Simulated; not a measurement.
# AlAs (F-43m): modes against biaxial strain in the (111) plane, part 3 of 3

Aim: how do the optical modes of AlAs (F-43m) shift and split under this strain?

DFT LDA, scalar-relativistic, plane waves, PAW; PAW set soft_1.

So far, mean static dielectric tensor (ions relaxed, fixed cell): step 4 (modes at rest) 11.4; step 6 (strain 4 %) 12.3.

## (7) A member of the series: biaxial strain of -4 % in the (111) plane

The cell takes a biaxial strain of -4 % in the (111) plane. The strained lengths are held, while the rest of the cell and the atoms relax.

The input, input.yaml:

```yaml
crystal:
  lattice:
    - [0.1067918461, 2.8086510911, 2.8086510911]
    - [2.8086510911, 0.1067918461, 2.8086510911]
    - [2.8086510911, 2.8086510911, 0.1067918461]
  atoms:
    - { symbol: Al, position: [-0.0024946397, -0.0024946397, -0.0024946397] }
    - { symbol: As, position: [0.7524946397, 0.7524946397, 0.7524946397] }
  conventional_axes: [[-1, 1, 0], [0, -1, 1], [1, 1, 1]]
kpoints:
  mp_grid: { grid: [12, 12, 12] }
hamiltonian:
  xc: lda
  pseudopotentials: { kind: paw, paw: { folder: soft_1 }, xc_functional: pbe }
scf:
  occupations: { method: gaussian, width: 0.02 }
output:
  forces: true
  stress: true
  eigenvalues: true
relax:
  adjacent_minimum: "off"
  f_tol: 0.001
  max_steps: 60
  cell: { stress_tol: 0.01, fix: [a, b, gamma] }
```

Launch:

```
$ dft run input.yaml --threads 4 --pin off --max-ram 10240MiB --backend cpu --events-out ev --progress --plain --runs-dir out
```

Numbers of over 12 decimals in the logs are rounded to 6 here.

The program printed:

```text
[...]
Crystal: 2 atoms, lattice volume = 41.786 Å³
Basis set: ecut = 420 eV, 827 PW (Γ)
Bands: 13, of which v1, the nominal top of the filled ones, is band 9 counted from 1 (8 counted from 0)
Symmetry: 6 space group operations
[...]
k-points: 189 of 1728 (time reversal used)
[...]
k-point 188: bands = [... 5 lower, -4.2520, 0.5977, 6.1930, 6.1930, 9.6056, 11.7787, 11.7787, 14.7981]
--- Relaxed structure (4 steps of the walk, 4 accepted, 1 SCFs on fresh bases) ---
[...]
cell:  # Å, volume = 42.0284 Å³
    - [0.117854, 2.819713, 2.819713]
    - [2.819713, 0.117854, 2.819713]
    - [2.819713, 2.819713, 0.117854]
  atoms:
    - { symbol: Al, position: [-0.00338101, -0.00338101, -0.00338101] }
    - { symbol: As, position: [0.753381, 0.753381, 0.753381] }
[key lines of the parts left out:]
SCF converged after 5 iterations
Free energy (F): -5287.417038 eV
Fermi energy:    7.383058 eV
P = ⅓ Tr σ = 4.9602 GPa (49.602 kbar)
```

Elapsed: 26 s, on 4 threads of Intel Xeon at 2.50GHz (Skylake/Cascade Lake), shared host; peak memory 0.49 GiB.

Relaxation path:

| step | energy less that of the first step (eV) | largest force component (eV/Å) | pressure (GPa) | volume (Å³) |
| --- | --- | --- | --- | --- |
| 1 | 0.0000 | 0.0778 | 5.61 | 41.79 |
| 2 | -0.0016 | 0.0180 | 5.00 | 42.02 |
| 3 | -0.0016 | 0.0007 | 4.95 | 42.03 |
| 4 | -0.0016 | 0.0000 | 4.96 | 42.03 |
| 5* | -0.0017 | 0.0000 | 4.96 | 42.03 |

Relaxation steps marked * repeat the geometry before them on a plane-wave basis chosen anew for their cell, so energy and pressure can jump there.

Forces are held to the 6 operations that the run works with; a distortion that breaks them can't arise in this run.

| conventional cell, symmetrised | before | after | change |
| --- | --- | --- | --- |
| a (Å) | 3.821 | 3.821 | -0.0 % |
| b (Å) | 3.821 | 3.821 | -0.0 % |
| c (Å) | 9.914 | 9.972 | +0.6 % |
| volume (Å³/atom) | 20.89 | 21.01 | +0.6 % |

Final coordinates:

```xyz
2
Lattice="0.1179 2.8197 2.8197 2.8197 0.1179 2.8197 2.8197 2.8197 0.1179" Properties=species:S:1:pos:R:3 pbc="T T T"
Al   -0.0195   -0.0195   -0.0195
As    4.3374    4.3374    4.3374
```

Numbers from this step:

```
pressure          : 4.960 GPa
gap on the k-mesh : 0.8825 eV
volume per atom   : 21.01 Å³
```

The largest force component left is 0.013 meV/Å.

## (8) Modes of this member: biaxial strain of -4 % in the (111) plane

The zone-centre modes follow for biaxial strain of -4 % in the (111) plane, with the response to a field.

input.yaml, the sections that differ from step 7:

```yaml
crystal:
  lattice:
    - [0.1178538285, 2.8197130735, 2.8197130735]
    - [2.8197130735, 0.1178538285, 2.8197130735]
    - [2.8197130735, 2.8197130735, 0.1178538285]
  atoms:
    - { symbol: Al, position: [-0.0033810149, -0.0033810149, -0.0033810149] }
    - { symbol: As, position: [0.7533810149, 0.7533810149, 0.7533810149] }
scf:
  occupations: { method: fixed }
output:
  eigenvalues: true
phonons:
  method: dfpt
  dielectric: true
  rigid_motions: translations
# kpoints, hamiltonian: as in step 7
# relax: removed
```

The program printed:

```text
[...]
Crystal: 2 atoms, lattice volume = 42.028 Å³
Basis set: ecut = 420 eV, 827 PW (Γ), exchange–correlation on 54×54×54 points (8 copies of the dense FFT grid, shifted against one another)
Bands: 13, of which v1, the nominal top of the filled ones, is band 9 counted from 1 (8 counted from 0)
Symmetry: 6 space group operations
k-points: 476 of 1728 (irreducible under 2 space group operations, time reversal used)
[...]
optical modes at Γ + LO–TO along q̂ = [1.0000, 0.0000, 0.0000]:
      ω (cm⁻¹)  modes    IR ((D/Å)²/amu)
[...]
optical modes at Γ + LO–TO along q̂ = [0.0000, 1.0000, 0.0000]:
      ω (cm⁻¹)  modes    IR ((D/Å)²/amu)
[...]
416.99      1             5.2185
  optical modes at Γ + LO–TO along q̂ = [0.0000, 0.0000, 1.0000]:
      ω (cm⁻¹)  modes    IR ((D/Å)²/amu)
        379.93      1             5.6034
        382.91      1             4.8612
        416.99      1             5.2185
[key lines of the parts left out:]
SCF converged after 8 iterations
Free energy (F): -5287.417039 eV
Fermi energy:    6.941912 eV
```

Wall time 81 s (4 threads); peak memory 1.2 GiB; 4.7 min of CPU time.

This step gave:

```yaml
sum_rule_residual_before_enforcement: 1.29e-4 eV/Å²
miss_of_the_charge_sum_rule: 0.002918 e
estimated_error_of_the_dielectric_tensor: 0.03284
estimated_error_of_the_born_charges: 0.01769 e
highest_optical_mode_at_the_zone_centre_no_lo_to_term: 382.9 cm⁻¹
lowest_optical_zone_centre_mode: 378.3 cm⁻¹
mean_high_frequency_dielectric_constant: 9.309
largest_born_charge_third_of_the_trace: 2.118 e
mean_static_dielectric_constant: 11.13
top_of_the_zone_centre_spectrum_with_the_field: 417.0 cm⁻¹
```

Without the LO-TO term. Patterns of degenerate modes are one choice out of their space. The modes at Γ (shares of kinetic energy by element, %):

| mode | frequency (cm⁻¹) | symmetry | Al % | As % |
| --- | --- | --- | --- | --- |
| 1 | 0.0 | acoustic | 26 | 74 |
| 2 | 0.0 | acoustic | 26 | 74 |
| 3 | 0.0 | acoustic | 26 | 74 |
| 4 | 378.3 | A1 | 74 | 26 |
| 5 | 382.9 | E | 74 | 26 |
| 6 | 382.9 | E | 74 | 26 |

Transverse modes. Lines of the infrared spectrum (strongest = 100):

| position (cm⁻¹) | label | relative intensity |
| --- | --- | --- |
| 378 | A1 | 61 |
| 383 | E | 100 |

Without the LO-TO term the lowest optical mode is real, 378 cm⁻¹, and the highest lies at 382.9 cm⁻¹.

For the mean static dielectric tensor (ions relaxed, fixed cell), step 4 gave 11.4; this run, with strain -4 %, gives 11.1 (-3 %).

## (9) All members side by side

The members are set side by side, also those not shown above.

Stress is positive in compression; energies are extrapolated to zero smearing, and E0 is that at rest; the axis is the normal of the plane; the edges not held and the atoms are relaxed in each cell. State of the crystal along the series:

| strain (%) | in-plane stress (GPa) | free strain along [111] (%) | E - E0 (meV/atom) | gap on mesh (eV) | ε∞ along the axis | ε∞ across the axis, mean | ε0 along the axis | ε0 across the axis, mean | largest Born charge in size, a third of the trace (e) |
| --- | --- | --- | --- | --- | --- | --- | --- | --- | --- |
| -4 | 7.44 | 2.281 | 39.42 | 0.8825 | 9.638 | 9.144 | 11.75 | 10.83 | 2.118 |
| -3 | 5.428 | 1.692 | 21.83 | 1.024 | 9.549 | 9.179 | 11.64 | 10.92 | 2.123 |
| -2 | 3.518 | 1.113 | 9.549 | 1.145 | 9.484 | 9.242 | 11.54 | 11.06 | 2.13 |
| -1 | 1.71 | 0.5488 | 2.353 | 1.246 | 9.443 | 9.33 | 11.47 | 11.23 | 2.138 |
| 0 | 0.004054 | 0 | 0 | 1.325 | 9.438 | 9.438 | 11.44 | 11.44 | 2.148 |
| 1 | -1.6 | -0.5258 | 2.254 | 1.26 | 9.432 | 9.587 | 11.39 | 11.7 | 2.159 |
| 2 | -3.099 | -1.037 | 8.864 | 1.193 | 9.463 | 9.757 | 11.38 | 12 | 2.172 |
| 3 | -4.492 | -1.529 | 19.57 | 1.127 | 9.519 | 9.957 | 11.39 | 12.35 | 2.186 |
| 4 | -5.779 | -2.005 | 34.13 | 1.064 | 9.636 | 10.18 | 11.47 | 12.74 | 2.202 |

Without the LO-TO term; optical modes are counted from below at rest and tracked from member to member by their patterns, and modes that stay within 0.3 cm⁻¹ of each other stand once; labels, where given, are those at rest; the edges not held and the atoms are relaxed in each cell. Optical modes along the series:

| strain (%) | optical mode 1 T2, doublet (cm⁻¹) | optical mode 2 T2, singlet (cm⁻¹) |
| --- | --- | --- |
| -4 | 382.9 | 378.3 |
| -3 | 377.6 | 372.5 |
| -2 | 371.7 | 367.2 |
| -1 | 365.3 | 362.5 |
| 0 | 358.4 | 358.4 |
| 1 | 350.9 | 354.7 |
| 2 | 343.1 | 351.6 |
| 3 | 335 | 348.9 |
| 4 | 326.5 | 346.7 |

Value and slope at zero strain of a cubic (a lower polynomial where under five rows exist) through the rows within 2 % of rest. Slopes at rest:

| mode | frequency (cm⁻¹) | shift per percent of strain (cm⁻¹) | shift per GPa of compressive stress (cm⁻¹) |
| --- | --- | --- | --- |
| optical mode 1 T2, doublet | 358.4 | -7.18 | 4.34 |
| optical mode 2 T2, singlet | 358.3 | -3.9 | 2.36 |

## (10) Outcome

```
members                                                          : 9
highest optical mode at the zone centre (no LO-TO term), at rest : 358.4 cm⁻¹
biaxial modulus in the (111) plane                               : 166 GPa
optical mode 1 T2, doublet, shift per percent                    : -7.18 cm⁻¹
optical mode 2 T2, singlet, shift per percent                    : -3.90 cm⁻¹
```

In words: The stress changes by 1.66 GPa for each percent, a biaxial modulus of 166 GPa in the (111) plane. For each percent the free edge responds with -0.54 %. The strain lowers the symmetry: the level at 358.4 cm⁻¹ splits, into 382.9 and 378.3 cm⁻¹ at -4 %. The fastest shift in the table of slopes is -7.2 cm⁻¹ for each percent (optical mode 1 T2, doublet), or 4.3 cm⁻¹ for each GPa of compressive stress. For small strain, the measured shift of a line that Raman or infrared light can see, divided by its slope, estimates the stress, if the state of stress is of this kind. For infrared-active modes these slopes hold for the transverse lines; longitudinal ones carry the field and shift otherwise. With the field response the log warns that the k mesh is coarse for the force constants too, so the frequencies are to be taken as unconverged. These are harmonic frequencies at zero temperature: anharmonic shifts, linewidths and thermal expansion are left out. The PAW files were made for PBE; the program adapts parts of them to the functional of the run, but their partial waves stay those of PBE, an approximation that was not tested in this session. Only the zone centre was solved, so an instability at another wavevector cannot show here.

[Logs are printed without paths, hosts, clocks, repeated set-up lines and the standing remarks that a program may print on its own settings, such as how far it seeks lower states.]

[Hosts, paths, dates, database ids (printed as entryN), source tags and the programs' standing remarks are cut or masked in the printed files.]
